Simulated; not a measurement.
# H_i (bond centre, by F) in LiF (Fm-3m), charge −1

Wanted: the geometry of H_i (bond centre, by F) at charge −1 in LiF (Fm-3m), and the states that it brings. We take a cell of 54 host atoms with 1 H put in.

Method: plane-wave PAW DFT, PBEsol and r2SCAN; relaxation and single points of a defect supercell at fixed charge in a uniform background.

Report form: the programs' logs are mostly left out.

## 1. Starting point

The cell holds 55 atoms: 27 Li, 27 F and 1 H. Cell: a = 8.499 Å, b = 8.499 Å, c = 8.499 Å, α = 60.0°, β = 60.0°, γ = 60.0°. It derives from LiF (space group Fm-3m). Nearest the centre at fractional (0.417, 0.583, 0.583): H55 at 0.00 Å, F28 at 1.00 Å, Li35 at 1.00 Å, Li29 at 2.24 Å, Li33 at 2.24 Å, Li47 at 2.24 Å, Li51 at 2.24 Å, F16 at 2.24 Å. The cell carries charge −1.

Screening for the image-charge correction: ε∞ = 2.09, ε0 = 9.46, from a response run on this crystal (DFPT, PBEsol) at that run's own cell.

The cell's shortest repeat is 8.5 Å.

## 2. Relaxing the atoms, PBEsol

Random displacements of about 0.05 Å break the site symmetry at the start, so that the relaxation can reach a distorted minimum if there is one. Forces are taken at one point at (¼, ¼, ¼). The cell holds 1 electron more than the neutral one, with a uniform background that keeps it neutral on the whole.

Input file qm1.relax/input.yaml:

```yaml
crystal:
  lattice:
    - [0.0, 6.00988155, 6.00988155]
    - [6.00988155, 0.0, 6.00988155]
    - [6.00988155, 6.00988155, 0.0]
  atoms:
    - { symbol: Li, position: [0.0, 0.0, 0.0] }
    - { symbol: F, position: [0.16666667, 0.16666667, 0.16666667] }
    - { symbol: Li, position: [0.0, 0.0, 0.33333333] }
    - { symbol: F, position: [0.16666667, 0.16666667, 0.5] }
    - { symbol: Li, position: [0.0, 0.0, 0.66666667] }
    - { symbol: F, position: [0.16666667, 0.16666667, 0.83333333] }
    - { symbol: Li, position: [0.0, 0.33333333, 0.0] }
    - { symbol: F, position: [0.16666667, 0.5, 0.16666667] }
    - { symbol: Li, position: [0.0, 0.33333333, 0.33333333] }
    - { symbol: F, position: [0.16666667, 0.5, 0.5] }
    - { symbol: Li, position: [0.0, 0.33333333, 0.66666667] }
    - { symbol: F, position: [0.16666667, 0.5, 0.83333333] }
    - { symbol: Li, position: [0.0, 0.66666667, 0.0] }
    - { symbol: F, position: [0.16666667, 0.83333333, 0.16666667] }
    - { symbol: Li, position: [0.0, 0.66666667, 0.33333333] }
    - { symbol: F, position: [0.16666667, 0.83333333, 0.5] }
    - { symbol: Li, position: [0.0, 0.66666667, 0.66666667] }
    - { symbol: F, position: [0.16666667, 0.83333333, 0.83333333] }
    - { symbol: Li, position: [0.33333333, 0.0, 0.0] }
    - { symbol: F, position: [0.5, 0.16666667, 0.16666667] }
    - { symbol: Li, position: [0.33333333, 0.0, 0.33333333] }
    - { symbol: F, position: [0.5, 0.16666667, 0.5] }
    - { symbol: Li, position: [0.33333333, 0.0, 0.66666667] }
    - { symbol: F, position: [0.5, 0.16666667, 0.83333333] }
    - { symbol: Li, position: [0.33333333, 0.33333333, 0.0] }
    - { symbol: F, position: [0.5, 0.5, 0.16666667] }
    - { symbol: Li, position: [0.33333333, 0.33333333, 0.33333333] }
    - { symbol: F, position: [0.5, 0.5, 0.5] }
    - { symbol: Li, position: [0.33333333, 0.33333333, 0.66666667] }
    - { symbol: F, position: [0.5, 0.5, 0.83333333] }
    - { symbol: Li, position: [0.33333333, 0.66666667, 0.0] }
    - { symbol: F, position: [0.5, 0.83333333, 0.16666667] }
    - { symbol: Li, position: [0.33333333, 0.66666667, 0.33333333] }
    - { symbol: F, position: [0.5, 0.83333333, 0.5] }
    - { symbol: Li, position: [0.33333333, 0.66666667, 0.66666667] }
    - { symbol: F, position: [0.5, 0.83333333, 0.83333333] }
    - { symbol: Li, position: [0.66666667, 0.0, 0.0] }
    - { symbol: F, position: [0.83333333, 0.16666667, 0.16666667] }
    - { symbol: Li, position: [0.66666667, 0.0, 0.33333333] }
    - { symbol: F, position: [0.83333333, 0.16666667, 0.5] }
    - { symbol: Li, position: [0.66666667, 0.0, 0.66666667] }
    - { symbol: F, position: [0.83333333, 0.16666667, 0.83333333] }
    - { symbol: Li, position: [0.66666667, 0.33333333, 0.0] }
    - { symbol: F, position: [0.83333333, 0.5, 0.16666667] }
    - { symbol: Li, position: [0.66666667, 0.33333333, 0.33333333] }
    - { symbol: F, position: [0.83333333, 0.5, 0.5] }
    - { symbol: Li, position: [0.66666667, 0.33333333, 0.66666667] }
    - { symbol: F, position: [0.83333333, 0.5, 0.83333333] }
    - { symbol: Li, position: [0.66666667, 0.66666667, 0.0] }
    - { symbol: F, position: [0.83333333, 0.83333333, 0.16666667] }
    - { symbol: Li, position: [0.66666667, 0.66666667, 0.33333333] }
    - { symbol: F, position: [0.83333333, 0.83333333, 0.5] }
    - { symbol: Li, position: [0.66666667, 0.66666667, 0.66666667] }
    - { symbol: F, position: [0.83333333, 0.83333333, 0.83333333] }
    - { symbol: H, position: [0.416667, 0.583333, 0.583333] }
  host:
    repeats: [3, 3, 3]
    atoms:
      - { symbol: Li, position: [0.0, 0.0, 0.0] }
      - { symbol: F, position: [0.5, 0.5, 0.5] }
total_charge: -1
basis:
  ecutwfc: 420
  xc_grid: 2
hamiltonian:
  xc: pbesol
  pseudopotentials: { kind: paw, paw: { folder: soft_1 }, xc_functional: pbe }
kpoints:
  mp_grid: { grid: [1, 1, 1], shift: [0.25, 0.25, 0.25] }
scf:
  occupations: { method: fixed }
  max_iter: 80
output:
  forces: true
  charged_corrections:
    epsilon: 2.09
    static_epsilon: 9.46
    defect_position: [0.416667, 0.583333, 0.583333]
relax:
  f_tol: 0.02
  max_steps: 80
  random_displacement: { amplitude: 0.05, seed: 4065 }
checkpoint:
  write: "../qm1.relax.run"
  compress: false
  write_wavefunctions: true
  write_every: 100000
```

The run is started by

```
$ dft run input.yaml --threads 4 --pin off --max-ram 7536MiB --backend cpu --events-out ev --progress --plain --runs-dir out
```

Run time: 45 s. Hardware: 4 threads of Arm Neoverse V1, shared host; peak memory 0.8 GiB; 2.7 min of CPU time.

Relaxation path:

| step | energy less that of the first step (eV) | largest force component (eV/Å) |
| --- | --- | --- |
| 1 | 0.0000 | 12.1781 |
| 2 | -3.0389 | 9.2138 |
| 3 | -5.4017 | 6.2198 |
| 4 | -6.7965 | 1.5171 |
| 5 | -7.7869 | 0.5278 |
| 6 | -7.9636 | 0.2246 |
| 7 | -8.0702 | 0.2677 |
| 8 | -8.1980 | 0.4614 |
| 9 | -8.3809 | 0.3845 |
| 10 | -8.5012 | 0.1164 |
| 11 | -8.5418 | 0.0275 |
| 12 | -8.4796 | 0.5151 |
| 13 | -8.5444 | 0.0080 |

Relaxation step 12 was tried and not accepted.

The atoms that moved most (Å, from the sites as typed, ahead of the random displacement, the mean shift of all atoms taken out):

| atom | dx | dy | dz | length |
| --- | --- | --- | --- | --- |
| H55 | 0.011 | 0.980 | 0.983 | 1.388 |
| F28 | -0.225 | -0.235 | -0.237 | 0.402 |
| F34 | 0.221 | -0.241 | 0.204 | 0.385 |
| F30 | 0.219 | 0.203 | -0.240 | 0.383 |
| F46 | -0.220 | 0.197 | 0.196 | 0.355 |
| Li53 | -0.034 | -0.057 | -0.056 | 0.087 |
| Li47 | 0.040 | -0.062 | 0.021 | 0.077 |
| Li51 | 0.039 | 0.020 | -0.059 | 0.073 |

The largest force component ends at 0.0080 eV/Å, within the tolerance of 0.02 eV/Å. The energy fell by 8.54 eV, counted from the randomly displaced start.

Neighbours of H55 at the end:

| atom | distance (Å) |
| --- | --- |
| Li53 | 1.667 |
| Li35 | 1.669 |
| Li51 | 1.671 |
| Li47 | 1.672 |
| F34 | 2.111 |
| F30 | 2.113 |
| F46 | 2.119 |
| F28 | 2.120 |

## 3. Single point

Defect states can disperse in a cell of this size, so the energy is taken again at a 2×2×2 shifted mesh, on the relaxed structure. This run also reports how far each state near the gap is spread.

The sampling is now a 2×2×2 shifted mesh.

Input file qm1.point/input.yaml:

```yaml
crystal:
  checkpoint: "../qm1.relax.run"
  host: checkpoint
total_charge: -1
basis:
  ecutwfc: 420
  xc_grid: 2
hamiltonian:
  xc: pbesol
  pseudopotentials: { kind: paw, paw: { folder: soft_1 }, xc_functional: pbe }
kpoints:
  mp_grid: { grid: [2, 2, 2], shift: [0.5, 0.5, 0.5] }
scf:
  occupations: { method: fermi_dirac, width: 0.01 }
  max_iter: 80
output:
  forces: true
  eigenvalues: true
  charged_corrections:
    epsilon: 2.09
    static_epsilon: 9.46
    defect_position: [0.416667, 0.583333, 0.583333]
  eigenstates: { localisation: true }
  populations: true
  band_densities: [{ bands: [v1, v1] }, { bands: [c1, c1] }]
  write_density: true
  write_potential: true
  volumetric_format: npy
  elf: true
checkpoint:
  read: "../qm1.relax.run"
  write: "../qm1.point.run"
  compress: false
  write_wavefunctions: false
  write_every: 100000
```

Elapsed: 29 s, on 4 threads; peak memory 1.7 GiB.

Under PBEsol at a 2×2×2 shifted mesh the largest force component on this structure is 0.02 eV/Å.

From eigenstates.tsv, first k-point; energies on the run's zero. The participation number counts the atoms that a state is spread over, of 55; bands count from 0.

| spin | band | energy (eV) | occupation | participation | largest share on | share |
| --- | --- | --- | --- | --- | --- | --- |
| both | 130 | 1.173 | 2.00 | 9.6 | F34 | 0.17 |
| both | 131 | 1.182 | 2.00 | 8.5 | F28 | 0.21 |
| both | 132 | 1.286 | 2.00 | 5.4 | F28 | 0.38 |
| both | 133 | 1.457 | 2.00 | 6.1 | F46 | 0.32 |
| both | 134 | 1.469 | 2.00 | 5.9 | F34 | 0.29 |
| both | 135 | 5.835 | 2.00 | 3.1 | H55 | 0.55 |
| both | 136 | 10.293 | 0.00 | 49.4 | F54 | 0.03 |
| both | 137 | 11.248 | 0.00 | 50.8 | F28 | 0.03 |
| both | 138 | 11.611 | 0.00 | 42.5 | F18 | 0.04 |
| both | 139 | 11.612 | 0.00 | 42.3 | F32 | 0.03 |
| both | 140 | 11.660 | 0.00 | 42.5 | F18 | 0.04 |

Under PBEsol at the first k-point of a 2×2×2 shifted mesh, the highest filled state is spread over 3 of 55 atoms, and the lowest empty one, 4.46 eV above it, is spread over 49 of 55 atoms.

Löwdin populations of the atoms near the centre, and their excess over far atoms of the same element, which can also hold differences between inequivalent host sites (the log counts sites from 0):

| atom | distance from the centre (Å) | electrons | excess |
| --- | --- | --- | --- |
| Li35 | 0.97 | 2.248 | 0.024 |
| F28 | 1.27 | 7.737 | 0.015 |
| H55 | 1.39 | 1.652 | - |
| Li47 | 2.16 | 2.248 | 0.024 |
| Li51 | 2.18 | 2.248 | 0.024 |
| F12 | 2.26 | 7.721 | -0.001 |
| F16 | 2.27 | 7.721 | -0.001 |
| Li29 | 2.27 | 2.224 | 0.000 |

Smooth density of the highest filled band in the bc plane at fractional x = 0.417, through the centre, with atoms of F within 0.45 Å of it.

Values in Å⁻³, 13 rows by 16 columns, each cell a mean:
```
0.000 0.000 0.000 0.000 0.000 0.001 0.006 0.039 0.028 0.003 0.000 0.000 0.000 0.000 0.000 0.000
0.000 0.000 0.000 0.000 0.000 0.000 0.000 0.004 0.017 0.006 0.000 0.000 0.000 0.000 0.000 0.000
0.000 0.000 0.000 0.000 0.000 0.000 0.001 0.002 0.004 0.003 0.002 0.001 0.000 0.000 0.000 0.000
0.000 0.000 0.000 0.000 0.000 0.000 0.001 0.005 0.015 0.025 0.023 0.011 0.003 0.000 0.000 0.000
0.000 0.000 0.000 0.000 0.000 0.000 0.000 0.001 0.010 0.037 0.053 0.030 0.005 0.000 0.000 0.000
0.002 0.000 0.000 0.000 0.000 0.002 0.005 0.006 0.012 0.009 0.031 0.028 0.005 0.011 0.006 0.006
0.016 0.003 0.000 0.000 0.000 0.002 0.011 0.040 0.023 0.007 0.004 0.010 0.004 0.008 0.012 0.048
0.016 0.005 0.001 0.000 0.000 0.000 0.003 0.013 0.017 0.002 0.000 0.001 0.002 0.000 0.001 0.015
0.003 0.002 0.001 0.000 0.000 0.000 0.000 0.001 0.003 0.002 0.000 0.000 0.000 0.000 0.000 0.001
0.000 0.000 0.000 0.000 0.000 0.000 0.000 0.000 0.000 0.000 0.000 0.000 0.000 0.000 0.000 0.000
0.000 0.000 0.000 0.001 0.000 0.000 0.000 0.000 0.001 0.000 0.000 0.000 0.000 0.000 0.000 0.000
0.000 0.000 0.000 0.000 0.000 0.001 0.003 0.002 0.001 0.000 0.000 0.000 0.000 0.000 0.000 0.000
0.000 0.000 0.000 0.000 0.000 0.002 0.011 0.018 0.008 0.001 0.000 0.000 0.000 0.000 0.000 0.000
```
Columns run along b (8.5 Å), rows up along c (8.5 Å). Atoms in or near the plane, at fractional coordinates: F at (0.48, 0.48), F at (0.48, 0.89), F at (0.89, 0.48).

Smooth density of the lowest empty band in the bc plane at fractional x = 0.417, through the centre, with atoms of F within 0.45 Å of it.

Ten steps, logarithmic in the rise over the least value, from '_' (0.24 × 1e-3 Å⁻³) to '@' (8.95 × 1e-3 Å⁻³), each cell a mean:
```
##%%######%%##++--....====----==**########%%####
####**--==**####++----##%%**--==**##**====++####
%%%%**++%%****####**==**%%##::++####**==%%**++%%
@@@@%%++####==##%%%%**======::**##%%%%++##%%==##
@@@@@@%%++====##%%%%%%##++::==**%%%%%%##++====##
@@@@@@@@%%##**##%%%%%%####++++**##%%%%%%%%****##
%%@@@@@@@@%%######%%%%####**++++##%%%%%%%%######
##%%%%%%%%%%##****######**++====++####%%####****
++##########**======++++++==--++==++********++==
==++==--====++==::......::--::--==++++==::::----
====----**==------::==**++__--==++**++--==##**--
--++++--++++..--==::--##%%++::++**####++==%%%%==
::++**++----::======..==####..++########==**##==
..++******++++++++++==..--++..++##%%%%%%**==--::
::++**######********++==::::..==##%%%%%%%%**==..
--++++**####********++++==--::--**##%%%%%%##++--
==++==++**##********++==------==**############++
****==::--++********++::..--++**####**====**####
%%%%**--++==++######++--++====##%%%%##==##****%%
@@@@%%++++**--**####**==++**==##%%@@%%++##%%==##
@@@@@@%%++--::++**##**++------##%%@@@@%%++++--##
@@@@@@@@%%**====********++--==##%%@@@@@@%%****##
@@@@@@@@@@%%**++++++++++++==++##%%@@@@@@@@%%##%%
%%@@@@@@@@%%**==----..::--====++##%%@@@@@@%%####
```
Columns run along b (8.5 Å), rows up along c (8.5 Å). Atoms in or near the plane, at fractional coordinates: F at (0.48, 0.48), F at (0.48, 0.89), F at (0.89, 0.48).

ELF in the bc plane at fractional x = 0.417, through the centre, with atoms of F within 0.45 Å of it. It is the smooth field of the valence electrons, not physical close to the nuclei.

Ten even steps from '0' (0.02) to '9' (0.80), each cell a mean:
```
004651000499960000465200
016997200399995001699720
016999720179998200699972
004899950037998400389995
101589961002576300158996
100136641000011000013664
000001100000000000000010
001100000000000000000000
004651000143100000034200
006997200388620000168850
105999710499982000169996
402899940389997100059999
710489851169998300027999
720036641016898400003799
310000000001343100000134
000100000000000000110000
003551000045410000465200
005897200068872001699720
006999710069997100699972
004899950038999500389995
101589851004899610158996
100146630000256410014664
000001100121001000000111
001100000377410000110000
```
Columns run along b (8.5 Å), rows up along c (8.5 Å). Atoms in or near the plane, at fractional coordinates: F at (0.48, 0.48), F at (0.48, 0.89), F at (0.89, 0.48).

## 4. Single point on the relaxed structure, r2SCAN

r2SCAN on the same structure is run to see how far the result rests on the functional, though not on the errors that semilocal functionals share; the sampling changes too, to one point at (¼, ¼, ¼), so differences hold both changes.

The sampling is now one point at (¼, ¼, ¼).

Input file qm1.r2scan/input.yaml:

```yaml
crystal:
  checkpoint: "../qm1.relax.run"
  host: checkpoint
total_charge: -1
basis:
  ecutwfc: 500
  xc_grid: 2
hamiltonian:
  xc: r2scan
  pseudopotentials: { kind: paw, paw: { folder: soft_1 } }
kpoints:
  mp_grid: { grid: [1, 1, 1], shift: [0.25, 0.25, 0.25] }
scf:
  occupations: { method: fermi_dirac, width: 0.01 }
  max_iter: 80
output:
  forces: true
  eigenvalues: true
  charged_corrections:
    epsilon: 2.09
    static_epsilon: 9.46
    defect_position: [0.416667, 0.583333, 0.583333]
checkpoint:
  write: "../qm1.r2scan.run"
  compress: false
  write_wavefunctions: false
  write_every: 100000
```

Elapsed: 13 s, on 4 threads; peak memory 1 GiB.

Under r2SCAN at one point at (¼, ¼, ¼) the largest force component on this structure is 0.04 eV/Å. Filled and empty levels lie 5.36 eV apart, against 4.48 eV under PBEsol at the same k-points.

From the caveats of place-levels on the PBEsol run of this state at a 2×2×2 shifted mesh, each cut to its opening words:

- charge −1: its alignment with the host at atomic sites is doubtful: the cell is too small to show whether the defect's potential has decayed: take a larger one

## 5. Outcome

| Property | Result |
| --- | --- |
| charge | −1 |
| total moment | none, the run has no spin polarisation |
| energy gained in the first finished relaxation of this state as set up | 8.54 eV, from the start as set up |
| largest displacement from the places given at the start (PBEsol) | 1.39 Å |
| neighbours of H55 (PBEsol) | Li 1.67, Li 1.67, Li 1.67, Li 1.67, F 2.11, F 2.11, F 2.12, F 2.12 Å |
| correction by place-levels, image charge and alignment (PBEsol) | 0.29 eV |
| highest filled state at the first k-point | spread over 3 of 55 atoms |
| lowest empty state at the first k-point | 4.46 eV above it, spread over 49 of 55 atoms |

In words: At charge −1 the cell relaxes by 8.54 eV from its start (a figure that depends in part on that start) in its first finished relaxation; after the last one (PBEsol) atoms stand up to 1.39 Å from the places given at the start; at the first k-point the highest filled state is spread over 3 of 55 atoms and the lowest empty one lies 4.46 eV above it. place-levels (PBEsol) holds charge −1 at 0 μB, and puts (0/−1) at 5.42 eV (no change of the lowest state) above the valence top, with a gap of 9.06 eV. The energy fell by 8.544 eV from the randomly displaced start; against the sites as typed, H55 ends farthest off, by 1.39 Å, once the mean shift is taken out. H55 ends 1.39 Å from where it was put, so the defect's name tells the start alone. Against a neutral run at the same places, place-levels reads the difference in charge as narrow (0.65 Å where it is widest against the cell, wide from 1.20 Å); the carrier so read can be that of either run. Keep in mind: the images are only 8.5 Å apart; PBEsol makes the gap too small and tends to spread out bound carriers.

[Logs are printed without paths, hosts, clocks, repeated set-up lines and the standing remarks that a program may print on its own settings, such as how far it seeks lower states.]

[Hosts, paths, dates, database ids (printed as entryN), source tags and the programs' standing remarks are cut or masked in the printed files.]

[A defect's name tells the site on which it was built; relaxed atoms can leave that site.]

[For some hosts the program warned that the k-mesh of the response run may be too coarse for force constants and the static dielectric constant; such warnings are not shown here.]
